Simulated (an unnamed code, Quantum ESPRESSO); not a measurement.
# Bands by layer and vacuum level of the (100) face of zinc-blende InAs (slab In7As8), part 2 of 6

How far below the vacuum do the levels of the (100) face of zinc-blende InAs (slab In7As8) lie, and where along the normal do they sit?

The unnamed code and Quantum ESPRESSO 7.5; DFT, PBEsol, plane-wave PAW, default files, scalar-relativistic (the session's first sound run).

So far, work function, upper face (eV): step 3 (relaxation) 5.82.

## Step 4: Layer-resolved bands, DOS and potential

This is the main run. States are solved along the surface zone's path and weighed by where they lie along the normal, since photoemission sees the top layers.

File input.yaml:

```yaml
crystal:
  lattice:
    - [4.2680965312, 0.0, 0.0]
    - [-4.2680965312, 4.2680965312, 0.0]
    - [0.0, 0.0, 34.126]
  atoms:
    - { symbol: As, position: [0.5, 1.0, 0.8140638244] }
    - { symbol: In, position: [1.0, 0.5, 0.7696729734] }
    - { symbol: As, position: [0.5, 0.5, 0.7233974588] }
    - { symbol: In, position: [1.0, 1.0, 0.6789140731] }
    - { symbol: As, position: [0.5, 1.0, 0.633485511] }
    - { symbol: In, position: [1.0, 0.5, 0.588436969] }
    - { symbol: As, position: [0.5, 0.5, 0.544218484] }
    - { symbol: In, position: [1.0, 1.0, 0.5] }
    - { symbol: As, position: [0.5, 1.0, 0.455781516] }
    - { symbol: In, position: [1.0, 0.5, 0.411563031] }
    - { symbol: As, position: [0.5, 0.5, 0.366514489] }
    - { symbol: In, position: [1.0, 1.0, 0.3210859269] }
    - { symbol: As, position: [0.5, 1.0, 0.2766025412] }
    - { symbol: In, position: [1.0, 0.5, 0.2303270266] }
    - { symbol: As, position: [0.5, 0.5, 0.1859361756] }
kpoints:
  mp_grid: { grid: [12, 12, 1] }
scf:
  occupations: { method: fermi_dirac, width: 0.05 }
  n_extra_bands: 23
hamiltonian:
  xc: pbesol
  pseudopotentials: { kind: paw }
output:
  forces: true
  write_potential: true
  volumetric_format: []
  dos:
    projected: true
    de: 0.05
    e_range: [-30, 12]
    method: { smearing: { sigma: 0.15, scheme: gaussian } }
  eigenstates:
    kpoints:
      - [0.5, 0.0, 0.0]
      - [0.45, 0.0, 0.0]
      - [0.4, 0.0, 0.0]
      - [0.35, 0.0, 0.0]
      - [0.3, 0.0, 0.0]
      - [0.25, 0.0, 0.0]
      # [... 28 more points ...]
      - [0.33333333, -0.33333333, 0.0]
      - [0.41666667, -0.41666667, 0.0]
    e_range: [-8.0, 4.0]
    unfold:
      supercell_matrix: [[1, 0, 0], [0, 1, 0], [0, 0, 1]]
      layers:
        axis: 3
        edges: [0.068724, 0.253464, 0.43247, 0.56753, 0.746534, 0.931275]
```

Run with:

```bash
$ dft run input.yaml --threads 8 --pin off --max-ram 22528MiB --backend cpu --events-out ev --progress --plain --runs-dir out
```

Numbers of over 12 decimals in the logs are rounded to 6 here.

Output:

```text
[...]
Crystal: 15 atoms, lattice volume = 621.661 Å³
Basis set: ecut = 420 eV, 12091 PW (Γ), exchange–correlation on 60×90×480 points (8 copies of the dense FFT grid, shifted against one another)
Bands: 129, of which v1, the nominal top of the filled ones, is band 106 counted from 1 (105 counted from 0)
Symmetry: 8 space group operations
[...]
k-points: 28 of 144
[...]
SCF iter   1: F=—  HF=-77181.311833 eV  |F-HF|=—  |Δ(HF+E_count)|=         —  Δρ=4.09e-3  dr2=2.14e-1  ethr=1.77e-3  ⟨swp⟩=5.9  Hψ=14163  notcnv=0  defer=187
[...]
SCF iter   9: F=-77181.250415 eV  HF=-77181.250415 eV  |F-HF|=2.50e-9  |Δ(HF+E_count)|=   1.82e-7  Δρ=1.42e-6  dr2=2.25e-8  ethr=4.74e-11  ⟨swp⟩=17.8  Hψ=28573  notcnv=0
SCF 1 converged in 9 iterations: F = -77181.250415 eV  dr2 = 2.25e-8
[...]
SCF converged after 9 iterations
Free energy (F): -77181.250415 eV
[...]
Internal energy: -77181.196438 eV  (E = F + TS)
E sigma→0 (E₀):  -77181.223427 eV
Entropy (-TS):   -0.053977 eV (-3.598 meV/atom)
Fermi energy:    3.001693 eV
[...]
--- Forces (eV/Å), atoms counted from 1 ---
  atom   1  As     0.00000000     0.00000000     0.01084699
  atom   2  In     0.00000000     0.00000000     0.00445120
  atom   3  As    -0.00000000     0.00000000    -0.01756448
  atom   4  In     0.00000000     0.00000000    -0.00706327
  atom   5  As     0.00000000    -0.00000000     0.00577776
  atom   6  In     0.00000000     0.00000000     0.18721135
  atom   7  As    -0.00000000    -0.00000000    -0.00592607
  atom   8  In     0.00000000     0.00000000     0.00000000
  atom   9  As     0.00000000     0.00000000     0.00592607
  atom  10  In     0.00000000    -0.00000000    -0.18721135
  atom  11  As     0.00000000     0.00000000    -0.00577776
  atom  12  In     0.00000000     0.00000000     0.00706327
  atom  13  As     0.00000000     0.00000000     0.01756448
  atom  14  In     0.00000000     0.00000000    -0.00445120
  atom  15  As     0.00000000     0.00000000    -0.01084699
  max |Σ_I F_I| component: 6.25e-17 eV/Å
--- Band table (eV; the first three rows and the last of 28) ---
  k-point 0: bands = [... 102 lower, 3.1316, 3.1316, 3.1914, 3.9197, 3.9197, 3.9346, 4.6110, 4.7206, ... 19 higher]
  k-point 1: bands = [... 102 lower, 3.0691, 3.1126, 3.1173, 3.6557, 3.9309, 4.2098, 4.7866, 4.7970, ... 19 higher]
  k-point 2: bands = [... 102 lower, 2.9041, 3.0400, 3.0721, 3.3303, 3.9613, 4.4440, 4.7995, 4.9956, ... 19 higher]
  k-point 27: bands = [... 102 lower, 1.0159, 2.2855, 2.2855, 2.4693, 2.4721, 4.8128, 4.8128, 5.2808, ... 19 higher]
```

It took 1.9 min on 8 threads of Arm Neoverse V2, shared host; peak memory 5.1 GiB; 15 min of CPU time.

Numbers from this step:

```yaml
free_energy: -77181.2504 eV
energy_at_zero_smearing: -77181.2234 eV
smearing_term_ts: 0.05398 eV
fermi_energy: 3.002 eV
share_of_occupied_states_in_no_projected_shell: 0.0023 of the occupied states in the window
dos_at_the_fermi_level: 6.715 states/eV/cell
work_function_upper_face: 5.811 eV
work_function_lower_face: 5.811 eV
```

A(k,E), total over k along the path and E. Zero: Fermi level.

Ten even steps from '0' (0.0 eV⁻¹) to '9' (11.1 eV⁻¹), each cell a mean:
```
444443476544333454565435664433
342101344443332211211233444333
210000133233212000000002332322
000000023212332000000001332123
000001332100000100000112221000
000133355541000010111134555210
234533444457665445434344445676
432134445455897211122454444568
001454355545546652235644554554
247633566543333667776445654333
996444644421223454565445444122
954345321221122244453242123212
133332100131000023201221002310
000021111111000000000111111110
000221111111100111001211111110
002221100112333333323211001223
344321111122444434443211111234
664321111113333333443211111233
110000000000000000000000000000
000000000000000000000000000000
000000000000000000000000000000
000000000000000000000000000000
```
Columns: k along the path (Å⁻¹) from 0 to 4.16 (not evenly spaced); rows upwards: E (eV) from -7.7 to 2.76.

A(k,E), top over k along the path and E. Zero: Fermi level.

Ten even steps from '_' (0.00 eV⁻¹) to '@' (3.20 eV⁻¹), each cell a mean:
```
....________..::::............________________..::::----::..
______________....____......____________________............
______________....______________________________....________
______________::----====++::__________________..--..________
__________::==--::....__________________::====--::--..______
______::====------::..______..______--++--....::--==##==::..
--++####--::::::::------::**@@##%%##==..::--::::::::--**@@@@
**++--....::::::::::::::--::::--....----::..::::::::::::....
______::::::::::::::............::......::::::::::::......__
..::--::::....................::::::::::....................
--::..........______..____......................________....
____________________________________________________________
__________..________..______________________________________
________..________________________________....______________
______..______________..________..______....____________..__
____::..______________..::::::....::--::::..____________..::
----..__________________..__________......__________________
____________________________________________________________
____________________________________________________________
____________________________________________________________
____________________________________________________________
____________________________________________________________
```
Columns: k along the path (Å⁻¹) from 0 to 4.16 (not evenly spaced); rows upwards: E (eV) from -7.7 to 2.76.

A(k,E), middle over k along the path and E. Zero: Fermi level.

Ten even steps from '_' (0.01 eV⁻¹) to '@' (3.62 eV⁻¹), each cell a mean:
```
::::====++----==--::....::::::--**++++**++--------==....::::
--==--..__..--==------::......--..::::....::------------::..
::..________..----::----::..--________________::----::--::..
______________......____..::____________________....____..::
____________________________________________________________
______________::::....________________________..::::..______
__________..::::----::::..__________________..----::--::....
________::--::::::::----==++::____________::--::::::::--==++
______::--::::--------++++++##--::..__..--==::------::--++++
____--==::::------------::::::++==++======--::------------::
==**++::::::==++++==..__....::------==::--::--++++++--......
@@==::..::++--....::..__..::..::--::--##--::--::....::....::
..======--::..______::..________::==--__..::....____..::..__
________....________....____________________..________..____
________..______..________________________..________________
______......________......____......____......______......__
____::::....________......::::..::::::::::....________....::
++**==--::::........::--==========--++++==::::........::====
::..________________________________________________________
____________________________________________________________
____________________________________________________________
____________________________________________________________
```
Columns: k along the path (Å⁻¹) from 0 to 4.16 (not evenly spaced); rows upwards: E (eV) from -7.7 to 2.76.

Peaks of A(k,E) at the labelled points: for each region the eleven nearest the zero at most, each over 6 % of that point's highest, and the highest may be left out; weight and spread sum the levels within three half widths or 0.3 eV, so near peaks share levels. Peaks of the spectral function, the first 40 of 151 rows:

```tsv
point	weight on	E (eV)	A (1/eV)	weight near the peak	rms spread of levels (eV)
(½,0)	total	-2.78	15.26	5	0.112
(½,0)	total	-2.46	17.47	9	0.185
(½,0)	total	-2.22	12.29	9	0.185
(½,0)	total	-2	9.606	4	0.109
(½,0)	total	-0.72	9.305	4	0.093
(½,0)	total	-0.54	9.351	4	0.093
(½,0)	total	1.82	8.265	2	0
(½,0)	total	2.3	8.16	4	0.141
(½,0)	total	2.58	9.052	3	0.12
(½,0)	top	-5.12	2.757	0.7	0
(½,0)	top	-2.22	1.547	0.942	0.16
(½,0)	top	-2	2.15	0.811	0.106
(½,0)	top	-0.72	4.21	1.875	0.093
(½,0)	top	-0.54	4.426	1.875	0.093
(½,0)	top	1.82	0.296	0.067	0
(½,0)	top	2.32	0.322	0.276	0.119
(½,0)	top	2.58	0.92	0.241	0.08
(½,0)	middle	-5.82	4.935	1.585	0.065
(½,0)	middle	-2.78	7.183	2.404	0.104
(½,0)	middle	-2.5	2.958	2.006	0.193
(½,0)	middle	1.82	3.223	0.795	0
(½,0)	middle	2.3	2.7	0.932	0.123
(½,0)	middle	2.58	1.213	0.575	0.124
Γ	total	-2.18	8.871	2	0
Γ	total	-1.82	10.44	3	0.054
Γ	total	-1.5	9.556	3	0.102
Γ	total	-1.1	9.256	3	0.122
Γ	total	-0.84	6.357	5	0.203
Γ	total	-0.64	9.318	3	0.092
Γ	total	-0.24	9.009	2	0
Γ	total	0.14	11.42	3	0.028
Γ	total	0.92	12.28	3	0.007
Γ	total	1.72	6.861	3	0.105
Γ	total	1.86	6.093	3	0.105
Γ	top	-2.58	0.698	0.168	0
Γ	top	-1.72	0.845	0.368	0.125
Γ	top	-1.5	0.766	0.315	0.108
Γ	top	-1.1	1.13	0.398	0.126
Γ	top	-0.84	0.95	0.715	0.199
Γ	top	-0.64	1.453	0.472	0.092
```

The DOS has structure finer than the step of the table below, so its rows give means over 0.5 eV, whole bins alone (the curve runs from -16.4 to 5.08 eV). Peaks (eV: height): total -14.22: 112, -13.62: 56.7; As 4p -5.53: 5.13, -1.93: 8.26, -0.42: 10.1, 3.08: 3.20; As 4s -14.43: 1.18, -10.03: 8.32, -9.43: 5.12, 2.38: 1.29; In 5p -10.03: 2.52, -2.02: 3.77, 2.48: 3.52, 4.38: 6.60; In 5s -10.32: 0.967, -5.53: 5.02, 2.38: 2.70.

Table of DOS by E, zero at the Fermi level; means over each step; values in states/eV/cell:

```tsv
E (eV)	total	As 4p	As 4s	In 5p	In 5s	In 4d
-15.5	0	0	0	0	0	0
-15.0	0.0942	1.4e-4	0.00501	8.0e-4	1.2e-4	0.0881
-14.5	36.5	0.190	0.726	0.117	0.0249	35.4
-14.0	74.0	0.363	0.475	0.0785	0.0165	73.0
-13.5	29.4	0.133	0.162	0.0225	0.00484	29.0
-13.0	0.0771	1.9e-4	3.3e-5	1.5e-5	0	0.0768
-12.5	0	0	0	0	0	0
-12.0	0.107	0.00122	0.0649	0.00650	0.0332	0.00115
-11.5	1.32	0.0265	0.774	0.148	0.336	0.0274
-11.0	3.36	0.0863	1.97	0.534	0.635	0.117
-10.5	6.99	0.155	4.32	1.28	0.874	0.344
-10.0	10.6	0.141	6.99	2.11	0.709	0.615
-9.5	6.43	0.0751	4.69	1.05	0.325	0.279
-9.0	3.19	0.0204	2.48	0.519	0.0534	0.115
-8.5	0.0139	4.6e-5	0.0111	0.00215	6.8e-5	4.8e-4
-8.0	0	0	0	0	0	0
-7.5	0	0	0	0	0	0
-7.0	0	0	0	0	0	0
-6.5	0	0	0	0	6.2e-6	0
-6.0	0.760	0.351	0.0136	0.0300	0.359	0.00233
-5.5	8.84	4.04	0.266	0.530	3.93	0.0277
-5.0	7.11	3.23	0.414	0.450	2.95	0.0335
-4.5	4.81	2.18	0.457	0.332	1.79	0.0307
-4.0	2.59	1.18	0.336	0.172	0.870	0.0222
-3.5	1.87	0.896	0.241	0.210	0.498	0.0168
-3.0	6.29	3.59	0.217	1.97	0.442	0.0395
-2.5	9.33	5.65	0.208	2.94	0.425	0.0551
-2.0	12.1	7.82	0.204	3.57	0.393	0.0756
-1.5	11.6	7.96	0.142	3.10	0.273	0.0867
-1.0	9.17	6.67	0.0870	2.13	0.145	0.0804
-0.5	11.1	8.90	0.209	1.67	0.123	0.0753
0.0	6.81	5.85	0.109	0.671	0.0635	0.0530
0.5	2.03	1.86	0.0313	0.0993	0.0158	0.00970
1.0	1.71	1.55	0.0312	0.0498	0.0514	0.00667
1.5	1.95	0.554	0.308	0.485	0.541	0.00522
2.0	5.00	1.22	0.690	1.71	1.09	0.0134
2.5	10.7	2.97	1.16	3.29	2.47	0.0262
3.0	9.48	2.92	0.807	2.67	2.22	0.0203
3.5	6.77	2.07	0.421	2.27	1.36	0.0130
4.0	8.13	2.14	0.352	3.73	1.01	0.0149
4.5	11.7	2.79	0.336	6.12	0.754	0.0222
```

Sums over each group's atoms; a table of it gives point samples, which can step over narrow peaks. The DOS of the group by E, zero at the Fermi level; 7 of 15 lines; values in states/eV:

```tsv
E (eV)	other layers: As 4p	other layers: As 4s	other layers: In 5p	other layers: In 5s	layer 1: As 4p	layer 3: As 4p	layer 2: In 5p
-15	0	7.7e-5	6.1e-6	0	0	0	0
-14	0.243	0.192	0.0427	0.00944	0.00561	0.0586	0.0104
-13	1.2e-5	0	0	0	6.4e-6	6.0e-6	0
-12	2.8e-4	0.0196	0.00132	0.00652	5.8e-6	3.0e-5	7.1e-5
-11	0.0754	1.67	0.381	0.476	0.00347	0.00711	0.0296
-10	0.111	6.49	1.84	0.534	0.0164	0.0252	0.176
-9	0.00811	1.16	0.247	0.0191	0.00518	0.00249	0.231
-8	0	0	0	0	0	0	0
-7	0	0	0	0	0	0	0
-6	0.0811	0.00163	0.00215	0.0347	2.6e-5	6.5e-4	4.3e-5
-5	2.34	0.335	0.326	2.17	0.215	0.611	0.0472
-4	0.888	0.262	0.140	0.605	0.123	0.264	0.0307
-3	3.44	0.168	1.41	0.312	0.0726	0.247	0.0531
-2	6.44	0.154	2.65	0.309	0.488	1.19	0.530
-1	5.04	0.0496	1.45	0.0956	0.612	0.842	0.373
0	3.40	0.0605	0.481	0.0449	1.89	0.644	0.134
1	0.883	0.0142	0.0197	0.0189	0.769	0.0751	0.00767
2	0.798	0.584	1.15	0.701	0.119	0.103	0.0522
3	2.29	0.605	2.16	1.79	0.411	0.442	0.388
4	1.34	0.224	2.24	0.527	0.243	0.265	0.435
5	1.73	0.136	3.82	0.321	0.176	0.254	0.645
```

Simulated valence spectra by photon energy, shown to 13 eV, since a deeper line would dwarf them at some energies; the 100 % can be that line's tail at the edge; this run's widths, added to any smearing of the DOS itself: Gaussian 0.35 eV, Lorentzian 0.05 eV plus 0.03 an eV of depth. Intensity against binding energy, zero at the Fermi level; values in % of the maximum within 13 eV:

```tsv
binding energy (eV)	21.2 eV	60 eV	600 eV	1486.7 eV	8047.8 eV
-1	0.700	0.282	0.616	0.738	0.521
0	43.7	2.02	14.2	16.5	11.6
1	53.3	2.09	19.9	27.1	22.7
2	54.4	1.98	21.9	31.7	31.2
3	20.8	1.22	10.6	16.6	20.3
4	10.4	1.65	7.78	11.3	19.6
5	20.9	2.33	14.9	22.9	43.4
6	3.71	1.12	4.07	6.36	11.3
7	0.477	1.36	2.25	2.75	2.67
8	0.339	2.12	3.43	4.18	4.50
9	1.93	10.5	19.5	25.5	43.7
10	3.76	11.2	32.6	50.2	99.1
11	1.30	8.99	18.5	26.1	42.5
12	-	18.3	22.5	24.5	12.7
```

Maxima picked by a test of local sharpness, so broad peaks and shoulders can be missing; peaks within 0.45 eV of a curve's cut are left out. Valence peaks, by row:

```tsv
photon energy (eV)	binding energy (eV)	height (% of the maximum within 13 eV)	main shell	its share (%)
21.2	5.05	21.07	As 4p	96.17
21.2	1.6	57.78	As 4p	89.62
21.2	0.4	100	As 4p	96.41
60	13.7	604.5	In 4d	99.93
60	9.35	15.02	As 4s	50.48
60	0.35	4.111	As 4p	49.96
600	14	700	In 4d	99.67
600	10	32.67	As 4s	57.74
600	5.15	15.25	As 4p	45.51
600	1.75	22.49	As 4p	76.41
600	0.4	32.34	As 4p	86.66
1487	14.1	780.4	In 4d	99.49
1487	10.05	50.47	As 4s	65.78
1487	5.3	24.47	In 5s	41.85
1487	1.85	32.18	As 4p	72.22
1487	0.4	37.87	As 4p	84.02
8048	14.1	240.5	In 4d	96.45
8048	10.05	100	As 4s	85.42
8048	5.35	48.97	In 5s	72.01
8048	2	31.25	As 4p	49.63
8048	0.45	27.82	As 4p	67.76
```

The planar mean, electrostatic potential oscillates, so the rows of the table below give means over windows of 3.13 Å about each position, cut where the curve ends. Its maxima inside the range that stand out by 2 % of the span (Å: eV): 9.4: 0.650, 12.5: 0.423, 15.5: 0.166, 18.6: 0.166, 21.6: 0.423, 24.7: 0.650. Its minima: 7.8: -3.57, 10.9: -4.07, 14.1: -4.24, 17.1: -4.32, 20.0: -4.24, 23.2: -4.07, 26.3: -3.57.

From the Fermi level. The planar mean, electrostatic potential by z; means over each step:

```tsv
z (Å)	planar mean, electrostatic potential (eV)
1.56	5.81
4.70	4.50
7.83	-1.38
10.96	-1.78
14.09	-1.98
17.22	-2.09
20.35	-1.97
23.48	-1.76
26.61	-1.29
29.74	4.94
32.87	5.81
```

Shapes are the site's partial DOS without matrix elements, which overweights lines from ligand s bands. The intensity by emission energy less the core level's binding energy, zero at the Fermi level; read off at these points; values in % of the unpolarised maximum:

```tsv
emission energy less the core level's binding energy (eV)	As K-beta valence	As K-beta valence, E along x	As K-beta valence, E along y	As K-beta valence, E along z	As L3-N1
-16.0	1.86	1.83	1.83	1.89	3.26
-15.0	2.72	2.69	2.69	2.77	7.34
-14.0	3.51	3.47	3.47	3.57	11.5
-13.0	3.43	3.39	3.39	3.48	11.3
-12.0	3.60	3.56	3.56	3.66	23.1
-11.0	4.47	4.41	4.41	4.56	61.5
-10.0	5.51	5.43	5.43	5.63	99.8
-9.0	6.72	6.65	6.65	6.84	63.4
-8.0	9.40	9.34	9.34	9.46	20.0
-7.0	15.8	15.8	15.8	15.8	8.79
-6.0	29.6	29.6	29.6	29.5	7.56
-5.0	43.2	43.3	43.3	43.0	10.5
-4.0	51.0	50.9	50.9	51.1	9.99
-3.0	71.1	70.8	70.8	71.4	7.70
-2.0	95.4	95.2	95.2	95.1	6.11
-1.5	99.9	99.3	99.3	100	5.25
-1.4	99.9	99.1	99.1	100	5.10
-1.3	99.7	98.6	98.6	101	4.97
-1.0	97.0	95.0	95.0	99.3	4.67
0.0	68.1	64.1	64.1	73.4	3.14
1.0	33.0	30.8	30.8	35.6	1.29
```

(Part 2 of 6 ends here.)

[Logs are printed without paths, hosts, clocks, repeated set-up lines and the standing remarks that a program may print on its own settings, such as how far it seeks lower states.]

[Hosts, paths, dates, database ids (printed as entryN), source tags and the programs' standing remarks are cut or masked in the printed files.]

[Maps of the electrostatic potential energy from the unnamed code leave out the sawtooth potential of an applied field or a dipole correction, so their vacuum need not be flat; work functions include it.]
